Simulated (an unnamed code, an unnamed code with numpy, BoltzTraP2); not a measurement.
# Carriers in Cs2O, part 3 of 3

Aim: where do the bands of Cs2O have their extrema, how heavy are electrons and holes, and what Seebeck coefficient follows?

unnamed code; DFT LDA, scalar-relativistic, plane waves, PAW.

So far, gap on the ground-state mesh (eV): step 2 (a first look on a coarse mesh) 0.942; step 3 (relaxing the structure) 1.33; step 5 (tighter thresholds) 1.33. The relaxed cell has a = 4.004, c = 19.421 Å (conventional setting).

## Step 7: Curvature at the band edges

The curvature is taken from levels at small steps around each extremum, in 13 directions and at two step lengths.

File input.yaml:

```yaml
crystal:
  lattice:
    - [2.0021036074, 1.1559148862, 6.4736524234]
    - [-2.0021036074, 1.1559148862, 6.4736524234]
    - [0.0, -2.3118302838, 6.4736523321]
  atoms:
    - { symbol: Cs, position: [0.2555401197, 0.2555401197, 0.2555401197] }
    - { symbol: Cs, position: [0.7444598803, 0.7444598803, 0.7444598803] }
    - { symbol: O, position: [1.0, 0.0, 0.0] }
kpoints:
  mp_grid: { grid: [9, 9, 9] }
hamiltonian:
  xc: lda
scf:
  occupations: { method: gaussian, width: 0.01 }
  n_extra_bands: 9
output:
  eigenvalues: true
  eigenstates:
    kpoints:
      - [0.0, 0.0, 0.0]
      - [0.002549157, -0.002549157, 0.0]
      - [0.001471757, 0.001471757, -0.002943514]
      - [0.00824251, 0.00824251, 0.00824251]
      - [0.002843216, -0.000761838, -0.002081379]
      - [0.000761838, -0.002843216, 0.002081379]
      - [0.007630861, 0.004025808, 0.005828335]
      - [-0.004025808, -0.007630861, -0.005828335]
      [... 151 more points cut here ...]
checkpoint:
  read: start.run
  write: ck
  compress: false
  write_wavefunctions: false
  write_every: 100000
```

Started as:

```console
dft run input.yaml --threads 2 --pin off --max-ram 5120MiB --backend cpu --events-out ev --progress --plain --runs-dir out
```

Numbers of over 12 decimals in the logs are rounded to 6 here.

The program printed:

```text
[...]
Crystal: 3 atoms, lattice volume = 89.890 Å³
Basis set: ecut = 420 eV, 1761 PW (Γ), FFT grids on a1−a2, a2, −a2+a3
Bands: 21, of which v1, the nominal top of the filled ones, is band 12 counted from 1 (11 counted from 0)
Symmetry: 12 space group operations
[...]
k-points: 85 of 729
[...]
SCF iter   3: F=-11565.925333 eV  HF=-11565.925333 eV  |F-HF|=3.24e-9  |Δ(HF+E_count)|=   2.09e-8  Δρ=2.87e-6  dr2=4.23e-9  ethr=1.05e-10  ⟨swp⟩=1.0  Hψ=4760  notcnv=0
SCF 1 converged in 3 iterations: F = -11565.925333 eV  dr2 = 4.23e-9
[...]
SCF converged after 3 iterations
Free energy (F): -11565.925333 eV
[...]
Internal energy: -11565.925333 eV  (E = F + TS)
E sigma→0 (E₀):  -11565.925333 eV
Fermi energy:    7.335101 eV
[...]
--- Band table (eV; the first three rows and the last of 85) ---
  k-point 0: bands = [... 8 lower, -0.4577, 5.6738, 6.0141, 6.0141, 7.9978, 10.3977, 12.0069, 12.0069, ... 5 higher]
  k-point 1: bands = [... 8 lower, -0.4851, 5.8209, 5.9687, 6.0734, 8.4187, 10.4494, 11.5593, 12.0998, ... 5 higher]
  k-point 2: bands = [... 8 lower, -0.5988, 5.9053, 6.2064, 6.2441, 9.0647, 10.6482, 10.9829, 11.5339, ... 5 higher]
  k-point 84: bands = [... 8 lower, -0.5297, 5.7812, 6.0741, 6.0868, 9.2408, 10.1179, 10.8485, 11.9914, ... 5 higher]
```

Elapsed: 7.4 s, on 2 threads of Arm Neoverse V2, shared host; peak memory 0.4 GiB.

Numbers from this step:

- gap: 1.299 eV
- least direct gap at the extrema: 1.984 eV

Principal masses from central differences at 0.008 and 0.03 1/Å; none where several bands meet, where no mass tensor could be fitted or where the gap at the point is too small for a parabola. Band extrema:

| band | point | k1 | k2 | k3 | valleys in the zone | degeneracy | E - E_VBM (eV) | direct gap there (eV) | m1 (m_e) | m2 (m_e) | m3 (m_e) | DOS mass of one valley (m_e) | conductivity mass (m_e) | non-parabolicity (1/eV) |
| --- | --- | --- | --- | --- | --- | --- | --- | --- | --- | --- | --- | --- | --- | --- |
| conduction | Γ | 0 | 0 | 0 | 1 | 1 | 1.299 | 1.984 | 0.309 | 0.309 | 0.376 | 0.33 | 0.329 | - |
| conduction | F | 0 | -0.5 | -0.5 | 3 | 1 | 2.294 | 2.499 | 0.385 | 0.632 | 0.986 | 0.622 | 0.578 | - |
| valence | L | 0 | 0 | -0.5 | 3 | 1 | 0 | 3.162 | 0.884 | 2.12 | 2.56 | 1.69 | 1.5 | - |

Cartesian directions of the cell. Directional masses, by row:

| band | point | branch from the edge | offset from the edge (eV) | m along 100 (m_e) | m along 010 (m_e) | m along 001 (m_e) | m along 110 (m_e) | m along 101 (m_e) | m along 011 (m_e) | m along 111 (m_e) |
| --- | --- | --- | --- | --- | --- | --- | --- | --- | --- | --- |
| conduction | Γ | 1 | 0 | 0.309 | 0.309 | 0.376 | 0.309 | 0.34 | 0.34 | 0.329 |
| conduction | F | 1 | 0 | 0.653 | 0.639 | 0.477 | 0.658 | 0.85 | 0.684 | 0.961 |
| valence | L | 1 | 0 | 2.54 | 1.72 | 0.978 | 2.04 | 1.43 | 1.78 | 2.03 |

The band alignment (eV, zero at the valence-band maximum):

|  | energy (eV) |
| --- | --- |
| conduction Γ | 1.30 |
| conduction F | 2.29 |
| valence L | 0.00 |

The refined gap is 1.299 eV, 27 meV under the value on the ground-state mesh, which misses an extremum. Spin–orbit coupling is left out, and with these heavy atoms it can move the edges and change the masses.

## Step 8: Boltzmann transport at constant relaxation time

The bands are interpolated by star functions and summed on a fine mesh. With rigid bands and one relaxation time τ, the Seebeck coefficient is free of τ and the conductivities scale with it.

This step: DFT LDA, scalar-relativistic, plane waves, PAW (unnamed code with numpy post-processing).

Numbers from this step:

* hole density-of-states mass at 300 K: 4.58 m_e, all valleys
* electron density-of-states mass at 300 K: 0.338 m_e, all valleys; rough where light
* gap used: 1.299 eV

Rigid bands, constant relaxation time; rows that the mesh does not resolve are left out; y agrees with x. Transport, by row, the first 40 of 48 rows:

| T (K) | doping (cm^-3, + holes) | mu - E_VBM (eV) | S x (uV/K) | S z (uV/K) | sigma/tau x (1/(Ω m s)) | sigma/tau z (1/(Ω m s)) | kappa_e/tau x (W/(m K s)) | kappa_e/tau z (W/(m K s)) | S² sigma/tau x (W/(m K² s)) | S² sigma/tau z (W/(m K² s)) | R_H, B along z (cm³/C) | Lorenz number (1e-8 V²/K²) | conductivity mass (m_e) | minority/majority carriers | mean S with tau ~ 1/DOS (uV/K) |
| --- | --- | --- | --- | --- | --- | --- | --- | --- | --- | --- | --- | --- | --- | --- | --- |
| 300 | -1.00e21 | 2.067 | -11.7 | -12.3 | 4.24e19 | 3.94e19 | 3.10e14 | 2.87e14 | 5.82e9 | 5.93e9 | -0.00574 | 2.43 | 0.68 | 4.70e-36 | 8.4 |
| 300 | -3.00e20 | 1.714 | -24.3 | -25.5 | 1.90e19 | 1.67e19 | 1.37e14 | 1.21e14 | 1.12e10 | 1.09e10 | -0.0206 | 2.4 | 0.464 | 1.30e-29 | -7.5 |
| 300 | -1.00e20 | 1.513 | -48.1 | -49.3 | 7.52e18 | 6.42e18 | 5.25e13 | 4.50e13 | 1.74e10 | 1.56e10 | -0.0624 | 2.33 | 0.394 | 9.30e-26 | -25.8 |
| 300 | -3.00e19 | 1.394 | -98.3 | -99.4 | 2.46e18 | 2.07e18 | 1.58e13 | 1.33e13 | 2.38e10 | 2.04e10 | -0.208 | 2.14 | 0.363 | 3.10e-23 | -66.3 |
| 300 | -1.00e19 | 1.334 | -168.6 | -169.7 | 8.48e17 | 7.07e17 | 5.02e12 | 4.21e12 | 2.41e10 | 2.04e10 | -0.624 | 1.98 | 0.352 | 9.40e-22 | -127.8 |
| 300 | -3.00e18 | 1.291 | -261.9 | -263.1 | 2.58e17 | 2.14e17 | 1.46e12 | 1.22e12 | 1.77e10 | 1.48e10 | -2.08 | 1.89 | 0.348 | 1.70e-20 | -215.6 |
| 300 | -1.00e18 | 1.259 | -353.3 | -354.6 | 8.62e16 | 7.14e16 | 4.79e11 | 4.01e11 | 1.08e10 | 8.99e9 | -6.25 | 1.86 | 0.347 | 1.70e-19 | -305.1 |
| 300 | -1.00e17 | 1.198 | -550.2 | -551.6 | 8.64e15 | 7.15e15 | 4.77e10 | 3.98e10 | 2.61e9 | 2.18e9 | -62.5 | 1.84 | 0.346 | 1.80e-17 | -501 |
| 300 | 1.00e17 | 0.2018 | 911.2 | 883 | 1.09e15 | 1.79e15 | 6.77e9 | 8.68e9 | 9.07e8 | 1.39e9 | 58.6 | 1.86 | 2.13 | 1.90e-17 | 811.2 |
| 300 | 1.00e18 | 0.1423 | 712.8 | 684.6 | 1.09e16 | 1.79e16 | 6.77e10 | 8.67e10 | 5.55e9 | 8.37e9 | 5.86 | 1.86 | 2.13 | 1.80e-19 | 612.8 |
| 300 | 3.00e18 | 0.1138 | 618.3 | 590.1 | 3.28e16 | 5.36e16 | 2.03e11 | 2.60e11 | 1.25e10 | 1.86e10 | 1.95 | 1.86 | 2.13 | 2.10e-20 | 518.2 |
| 300 | 1.00e19 | 0.0825 | 514.9 | 486.7 | 1.09e17 | 1.78e17 | 6.76e11 | 8.65e11 | 2.89e10 | 4.22e10 | 0.586 | 1.87 | 2.13 | 1.80e-21 | 414.9 |
| 300 | 3.00e19 | 0.0535 | 421.5 | 393.1 | 3.26e17 | 5.30e17 | 2.02e12 | 2.58e12 | 5.80e10 | 8.20e10 | 0.195 | 1.87 | 2.14 | 2.00e-22 | 321.4 |
| 300 | 1.00e20 | 0.0205 | 321.8 | 293.1 | 1.08e18 | 1.73e18 | 6.65e12 | 8.43e12 | 1.12e11 | 1.48e11 | 0.0585 | 1.87 | 2.18 | 1.70e-23 | 221.8 |
| 300 | 3.00e20 | -0.0129 | 237.2 | 208 | 3.16e18 | 4.87e18 | 1.92e13 | 2.38e13 | 1.78e11 | 2.11e11 | 0.0195 | 1.85 | 2.27 | 1.50e-24 | 138 |
| 300 | 1.00e21 | -0.0576 | 156.1 | 127 | 9.91e18 | 1.37e19 | 5.72e13 | 6.47e13 | 2.42e11 | 2.21e11 | 0.00585 | 1.78 | 2.52 | 8.10e-26 | 65.5 |
| 600 | -1.00e21 | 2.056 | -25.4 | -25.7 | 4.19e19 | 3.88e19 | 6.20e14 | 5.64e14 | 2.70e10 | 2.57e10 | -0.00581 | 2.45 | 0.69 | 5.60e-18 | 15.4 |
| 600 | -3.00e20 | 1.706 | -48.4 | -50.6 | 1.86e19 | 1.64e19 | 2.56e14 | 2.28e14 | 4.35e10 | 4.21e10 | -0.0207 | 2.3 | 0.473 | 1.70e-14 | -16.4 |
| 600 | -1.00e20 | 1.502 | -92.1 | -94.3 | 7.31e18 | 6.27e18 | 9.35e13 | 8.10e13 | 6.20e10 | 5.57e10 | -0.0626 | 2.14 | 0.405 | 2.60e-12 | -54.4 |
| 600 | -3.00e19 | 1.371 | -166.7 | -168.7 | 2.36e18 | 2.00e18 | 2.76e13 | 2.37e13 | 6.56e10 | 5.69e10 | -0.209 | 1.96 | 0.377 | 1.10e-10 | -122.2 |
| 600 | -1.00e19 | 1.291 | -250.8 | -252.8 | 8.07e17 | 6.79e17 | 9.02e12 | 7.71e12 | 5.08e10 | 4.34e10 | -0.626 | 1.87 | 0.369 | 1.50e-9 | -202.5 |
| 600 | -3.00e18 | 1.221 | -350.6 | -352.5 | 2.44e17 | 2.05e17 | 2.68e12 | 2.28e12 | 3.00e10 | 2.55e10 | -2.09 | 1.84 | 0.366 | 2.00e-8 | -300.4 |
| 600 | -1.00e18 | 1.161 | -444.1 | -446 | 8.16e16 | 6.85e16 | 8.89e11 | 7.59e11 | 1.61e10 | 1.36e10 | -6.26 | 1.82 | 0.365 | 1.90e-7 | -393.3 |
| 600 | -1.00e17 | 1.041 | -641.9 | -643.9 | 8.17e15 | 6.86e15 | 8.88e10 | 7.58e10 | 3.37e9 | 2.84e9 | -62.6 | 1.82 | 0.364 | 1.90e-5 | -590.9 |
| 600 | 1.00e17 | 0.479 | 1022 | 971.3 | 8.30e14 | 9.97e14 | 8.96e9 | 5.74e9 | 8.68e8 | 9.40e8 | 60.8 | 1.48 | 3.18 | 1.90e-5 | 895.5 |
| 600 | 1.00e18 | 0.36 | 824.3 | 773.2 | 8.30e15 | 9.97e15 | 8.33e10 | 5.23e10 | 5.64e9 | 5.96e9 | 6.09 | 1.37 | 3.18 | 1.90e-7 | 724.8 |
| 600 | 3.00e18 | 0.3031 | 729.7 | 678.5 | 2.49e16 | 2.99e16 | 2.50e11 | 1.57e11 | 1.33e10 | 1.38e10 | 2.03 | 1.37 | 3.18 | 2.10e-8 | 630.4 |
| 600 | 1.00e19 | 0.2408 | 626 | 574.8 | 8.30e16 | 9.95e16 | 8.32e11 | 5.22e11 | 3.25e10 | 3.29e10 | 0.609 | 1.37 | 3.19 | 1.90e-9 | 526.8 |
| 600 | 3.00e19 | 0.1838 | 531.5 | 480.3 | 2.48e17 | 2.98e17 | 2.49e12 | 1.56e12 | 7.02e10 | 6.86e10 | 0.203 | 1.37 | 3.19 | 2.10e-10 | 432.4 |
| 600 | 1.00e20 | 0.1207 | 428.6 | 377.1 | 8.24e17 | 9.80e17 | 8.28e12 | 5.14e12 | 1.51e11 | 1.39e11 | 0.0609 | 1.38 | 3.22 | 1.90e-11 | 329.9 |
| 600 | 3.00e20 | 0.0617 | 336 | 283.8 | 2.44e18 | 2.84e18 | 2.46e13 | 1.49e13 | 2.76e11 | 2.29e11 | 0.0203 | 1.38 | 3.28 | 2.00e-12 | 238.6 |
| 600 | 1.00e21 | -0.0077 | 238.7 | 183.8 | 7.79e18 | 8.49e18 | 7.94e13 | 4.50e13 | 4.44e11 | 2.87e11 | 0.00604 | 1.41 | 3.51 | 1.50e-13 | 145.7 |
| 900 | -1.00e21 | 2.037 | -42.1 | -41.6 | 4.10e19 | 3.77e19 | 9.33e14 | 8.27e14 | 7.29e10 | 6.51e10 | -0.00595 | 2.5 | 0.706 | 9.40e-12 | 18.9 |
| 900 | -3.00e20 | 1.691 | -72.1 | -75 | 1.80e19 | 1.60e19 | 3.55e14 | 3.16e14 | 9.37e10 | 8.99e10 | -0.0209 | 2.19 | 0.487 | 2.70e-9 | -27.2 |
| 900 | -1.00e20 | 1.48 | -129.1 | -132 | 7.01e18 | 6.06e18 | 1.26e14 | 1.11e14 | 1.17e11 | 1.06e11 | -0.063 | 2.01 | 0.421 | 1.20e-7 | -81.5 |
| 900 | -3.00e19 | 1.331 | -214.3 | -217.1 | 2.24e18 | 1.92e18 | 3.76e13 | 3.28e13 | 1.03e11 | 9.03e10 | -0.21 | 1.87 | 0.396 | 2.80e-6 | -163.1 |
| 900 | -1.00e19 | 1.228 | -302.8 | -305.6 | 7.64e17 | 6.49e17 | 1.24e13 | 1.08e13 | 7.00e10 | 6.06e10 | -0.63 | 1.82 | 0.389 | 3.20e-5 | -249.9 |
| 900 | -3.00e18 | 1.129 | -404.2 | -407 | 2.31e17 | 1.96e17 | 3.74e12 | 3.25e12 | 3.77e10 | 3.25e10 | -2.1 | 1.81 | 0.386 | 3.80e-4 | -350.6 |
| 900 | -1.00e18 | 1.042 | -497.5 | -500.2 | 7.74e16 | 6.56e16 | 1.32e12 | 1.14e12 | 1.91e10 | 1.64e10 | -6.27 | 1.9 | 0.385 | 0.0035 | -444.1 |
| 900 | -1.00e17 | 0.8812 | -640.2 | -641.6 | 1.00e16 | 8.54e15 | 7.42e11 | 6.33e11 | 4.12e9 | 3.51e9 | -47.4 | 8.22 | - | 0.22 | -620.8 |

Mean of the diagonal. Table of Seebeck coefficient by p-type doping:

| p-type doping (cm^-3) | 300 K (μV/K) | 600 K (μV/K) | 900 K (μV/K) |
| --- | --- | --- | --- |
| 1.0e17 | 902 | 1005 | -267 |
| 1.0e18 | 703 | 807 | 790 |
| 3.0e18 | 609 | 713 | 757 |
| 1.0e19 | 506 | 609 | 660 |
| 3.0e19 | 412 | 514 | 566 |
| 1.0e20 | 312 | 411 | 463 |
| 3.0e20 | 227 | 319 | 369 |
| 1.0e21 | 146 | 220 | 268 |

The density of states has structure finer than the step of the table below, so its rows give means over 0.2 eV, whole bins alone (the curve runs from -1.5 to 2.78 eV). Peaks (eV: height): -0.66: 9.86, -0.42: 13.6, -0.20: 11.0.

Density of states against energy, zero at the valence-band maximum; means over each step:

energy (eV), density of states (states/eV/cell) and a bar:
```
     -1.2        0.0 
     -1.0        0.6 ##
     -0.8        2.8 ########
     -0.6        8.1 #######################
     -0.4       10.5 ##############################
     -0.2        7.2 #####################
      0.0        0.8 ##
      0.2        0.0 
      0.4        0.0 
      0.6        0.0 
      0.8        0.0 
      1.0        0.0 
      1.2        0.0 
      1.4        0.0 
      1.6        0.1 
      1.8        0.1 
      2.0        0.2 #
      2.2        0.4 #
      2.4        1.2 ####
      2.6        2.2 ######
```

The hot, lightly doped rows show conduction by both carriers. Its onset is set by the gap, which a semilocal level does not get right.

Settings: bands on 18×18×18 points, 3245 star functions (5 a point), sums on 120×120×120; no shift of the gap.

The thermal density-of-states mass of electrons, 0.34 mₑ, agrees with 0.33 mₑ from the curvature and the valley count.

## Step 9: The same bands in BoltzTraP2

A public code on the same bands checks the own sums.

This step: DFT LDA, scalar-relativistic, plane waves, PAW; rigid bands, constant relaxation time (BoltzTraP2 26.3.1).

Started as:

```console
btp2 -vv -n 2 interpolate -m 5 -e -0.1 -E 0.1 boltztrap.boltztrap
btp2 -vv -n 2 integrate interpolation.bt2 300:1000:300
```

The program printed:

```text
[... loader messages cut ...]
INFO    │ successfully loaded a VASP calculation
INFO    │ Fermi energy: 0.270054
INFO    │ Number of independent second-order linear response tensors: 2
INFO    │ Nvalence (before BANDANA) = 24.0
INFO    │ BANDANA output
INFO    │ 9 0.205974 0.234604 True
INFO    │ 10 0.218719 0.239234 True
INFO    │ 11 0.221013 0.246191 True
INFO    │ 12 0.293913 0.366263 True
INFO    │ 13 0.344418 0.398221 True
INFO    │ Nvalence (after BANDANA chops off low and high lying bands) = 6.0
INFO    │ there are 580 irreducible k points in the input
INFO    │ 2900 irreducible k points have been requested
INFO    │ 12 unique rotations
INFO    │ 34800 total k points in the sphere
INFO    │ 3056 irreducible k points have been generated
INFO    │ the interpolation took 1.04 s
INFO    │ about to save the results to <dir>
INFO    │ saving the results took 0.0867 s
INFO    │ successfully loaded a BT2 calculation
INFO    │ Fermi energy: 0.270054
INFO    │ sucessfully loaded interpolation.bt2
INFO    │ rebuilding the bands took 0.609 s
INFO    │ computing the DOS took 0.367 s
INFO    │ smoothing the DOS took 0.000567 s
INFO    │ Temperatures: [300. 600. 900.]
INFO    │ Fermi level from DFT: 0.270054
INFO    │ Refined Fermi level: 0.269987
INFO    │ Intrinsic chemical potential for each T: [0.26998671 0.26998671 0.26998671]
INFO    │ Chemical potentials: [0.23229103 0.23276519 0.23323935 0.23371351 0.23418767 0.23466183
INFO    │  ...
INFO    │ computing the FD moments took 0.0633 s
INFO    │ trace output file: interpolation.trace
INFO    │ conductivity/seebeck output file: interpolation.condtens
INFO    │ Hall coefficient output file: interpolation.halltens
INFO    │ JSON output file: interpolation.btj
```

Run time: 5.2 s. Hardware: 2 threads; peak memory 0.7 GiB; 5.9 s of CPU time.

Resolved: 1.6 or more steps of the interpolation mesh to the thermal or Fermi wavevector, and some 400 points in the thermal shell; interpolated between the rows of .condtens and .halltens to the stated doping; y agrees with x. Transport, by row:

| T (K) | doping (cm^-3, + holes) | mu - E_VBM (eV) | S x (uV/K) | S z (uV/K) | sigma/tau x (1/(Ω m s)) | sigma/tau z (1/(Ω m s)) | kappa_e/tau x (W/(m K s)) | kappa_e/tau z (W/(m K s)) | R_H xyz, B along z (cm³/C) | resolved by the mesh |
| --- | --- | --- | --- | --- | --- | --- | --- | --- | --- | --- |
| 300 | -1.00e21 | 2.067 | -16 | -12.7 | 4.22e19 | 3.97e19 | 3.11e14 | 2.86e14 | -0.00574 | yes |
| 300 | -3.00e20 | 1.714 | -25.3 | -23.8 | 1.87e19 | 1.67e19 | 1.40e14 | 1.22e14 | -0.0209 | yes |
| 300 | -1.00e20 | 1.513 | -47 | -48.7 | 7.56e18 | 6.34e18 | 5.31e13 | 4.51e13 | -0.0621 | yes |
| 300 | -3.00e19 | 1.395 | -100.2 | -97.2 | 2.46e18 | 2.14e18 | 1.57e13 | 1.34e13 | -0.209 | no |
| 300 | -1.00e19 | 1.335 | -168.4 | -172.8 | 8.32e17 | 7.16e17 | 5.13e12 | 4.22e12 | -0.636 | no |
| 300 | -1.00e18 | 1.259 | -351.3 | -355.2 | 8.48e16 | 7.14e16 | 4.85e11 | 4.14e11 | -6.36 | no |
| 300 | 1.00e18 | 0.1427 | 711.5 | 684.5 | 1.09e16 | 1.78e16 | 6.80e10 | 8.71e10 | 5.88 | yes |
| 300 | 1.00e19 | 0.0829 | 513.9 | 486.7 | 1.09e17 | 1.77e17 | 6.82e11 | 8.69e11 | 0.588 | yes |
| 300 | 3.00e19 | 0.0539 | 420.5 | 393.3 | 3.26e17 | 5.27e17 | 2.04e12 | 2.59e12 | 0.196 | yes |
| 300 | 1.00e20 | 0.0208 | 321.1 | 293.5 | 1.08e18 | 1.72e18 | 6.70e12 | 8.41e12 | 0.0587 | yes |
| 300 | 3.00e20 | -0.0128 | 237 | 208.5 | 3.16e18 | 4.85e18 | 1.93e13 | 2.36e13 | 0.0195 | yes |
| 300 | 1.00e21 | -0.0576 | 156 | 126.5 | 9.90e18 | 1.37e19 | 5.73e13 | 6.43e13 | 0.00585 | yes |
| 600 | -1.00e21 | 2.057 | -25.4 | -26.1 | 4.19e19 | 3.88e19 | 6.20e14 | 5.61e14 | -0.00581 | yes |
| 600 | -3.00e20 | 1.706 | -48.5 | -50.3 | 1.86e19 | 1.65e19 | 2.57e14 | 2.28e14 | -0.0207 | yes |
| 600 | -1.00e20 | 1.502 | -91.7 | -94.2 | 7.34e18 | 6.25e18 | 9.33e13 | 8.17e13 | -0.0624 | yes |
| 600 | -3.00e19 | 1.371 | -168.1 | -167.1 | 2.36e18 | 2.02e18 | 2.74e13 | 2.39e13 | -0.209 | yes |
| 600 | -1.00e19 | 1.292 | -252.2 | -251.9 | 8.02e17 | 6.89e17 | 9.01e12 | 7.71e12 | -0.63 | yes |
| 600 | -1.00e18 | 1.162 | -445 | -445.5 | 8.10e16 | 6.94e16 | 8.92e11 | 7.58e11 | -6.31 | yes |
| 600 | 1.00e18 | 0.3601 | 824 | 773 | 8.30e15 | 9.96e15 | 8.30e10 | 5.21e10 | 6.09 | yes |
| 600 | 1.00e19 | 0.241 | 625.8 | 574.7 | 8.30e16 | 9.95e16 | 8.34e11 | 5.22e11 | 0.609 | yes |
| 600 | 3.00e19 | 0.1839 | 531.3 | 480.2 | 2.48e17 | 2.97e17 | 2.50e12 | 1.56e12 | 0.203 | yes |
| 600 | 1.00e20 | 0.1209 | 428.4 | 377 | 8.24e17 | 9.79e17 | 8.30e12 | 5.14e12 | 0.0609 | yes |
| 600 | 3.00e20 | 0.0619 | 335.9 | 283.7 | 2.44e18 | 2.84e18 | 2.46e13 | 1.49e13 | 0.0203 | yes |
| 600 | 1.00e21 | -0.0076 | 238.6 | 183.6 | 7.78e18 | 8.49e18 | 7.95e13 | 4.51e13 | 0.00604 | yes |
| 900 | -1.00e21 | 2.037 | -42.2 | -41.9 | 4.10e19 | 3.77e19 | 9.35e14 | 8.27e14 | -0.00595 | yes |
| 900 | -3.00e20 | 1.691 | -72.1 | -74.8 | 1.80e19 | 1.60e19 | 3.55e14 | 3.16e14 | -0.0209 | yes |
| 900 | -1.00e20 | 1.48 | -129 | -131.9 | 7.02e18 | 6.06e18 | 1.26e14 | 1.11e14 | -0.0629 | yes |
| 900 | -3.00e19 | 1.331 | -215 | -216.2 | 2.24e18 | 1.93e18 | 3.74e13 | 3.31e13 | -0.21 | yes |
| 900 | -1.00e19 | 1.229 | -303.7 | -304.6 | 7.62e17 | 6.54e17 | 1.24e13 | 1.09e13 | -0.631 | yes |
| 900 | -1.00e18 | 1.042 | -498.4 | -499.3 | 7.71e16 | 6.62e16 | 1.30e12 | 1.15e12 | -6.29 | yes |
| 900 | 1.00e18 | 0.6032 | 809 | 751 | 7.10e15 | 6.46e15 | 9.12e11 | 7.03e11 | 2.73 | yes |
| 900 | 1.00e19 | 0.4248 | 681.8 | 617.5 | 6.81e16 | 6.20e16 | 9.84e11 | 4.98e11 | 0.579 | yes |
| 900 | 3.00e19 | 0.3395 | 587.9 | 523.5 | 2.04e17 | 1.86e17 | 2.72e12 | 1.31e12 | 0.194 | yes |
| 900 | 1.00e20 | 0.2455 | 484.5 | 419.9 | 6.78e17 | 6.13e17 | 8.98e12 | 4.28e12 | 0.0581 | yes |
| 900 | 3.00e20 | 0.1588 | 390.8 | 325.7 | 2.02e18 | 1.80e18 | 2.68e13 | 1.27e13 | 0.0193 | yes |
| 900 | 1.00e21 | 0.0601 | 289.9 | 223.1 | 6.56e18 | 5.56e18 | 8.77e13 | 4.12e13 | 0.00569 | yes |

Where its mesh resolves the carriers it lies within 4 µV/K of the own sums, in the mean over directions.

## Step 10: Outcome

| Quantity | Value |
| --- | --- |
| gap | 1.299 eV, indirect |
| valence-band maximum | L |
| conduction-band minimum | Γ |
| electron masses (mₑ) | 0.309, 0.309, 0.376 |
| hole masses (mₑ) | 0.884, 2.12, 2.56 |
| hole valleys | 3 |
| Seebeck coefficient at 300 K, n-type 1e19 cm⁻³ (x, y, z) | -169, -169, -170 µV/K |
| Seebeck coefficient at 300 K, p-type 1e19 cm⁻³ (x, y, z) | 515, 515, 487 µV/K |

Cs2O has an indirect gap of 1.30 eV at this level, from L to Γ, with conductivity masses of 0.33 mₑ (from the curvature) for electrons and 1.5 mₑ for holes. At 1e20 cm⁻³ and 300 K the power factor over τ is larger for holes, by a factor of 7.4; equal relaxation times are assumed, which favours heavy bands. At low doping and high temperature, carriers excited across this gap cut the Seebeck coefficient and raise the Lorenz number. BoltzTraP2 and the finer own interpolation differ by 0 µV/K in the median over 33 shared points, 3 at most. Between 1e17 and 1e18 cm⁻³ the Seebeck coefficient of holes falls by 198 µV/K, the (k/e) ln 10 = 198 µV/K a decade of a non-degenerate gas. Semilocal functionals usually give gaps that are too small, and light masses that are too light along with them. Spin–orbit coupling is left out, which can shift and split bands of the heavier elements. Heavy hole masses rest on level differences of a few meV, which the changing plane-wave count disturbs at this cutoff; they can be off by a quarter.

[Launcher and loader lines and one remark on files are left out of these logs.]

[Logs are printed without paths, hosts, clocks, repeated set-up lines and the standing remarks that a program may print on its own settings, such as how far it seeks lower states.]

[Hosts, paths, dates, database ids (printed as entryN), source tags and the programs' standing remarks are cut or masked in the printed files.]
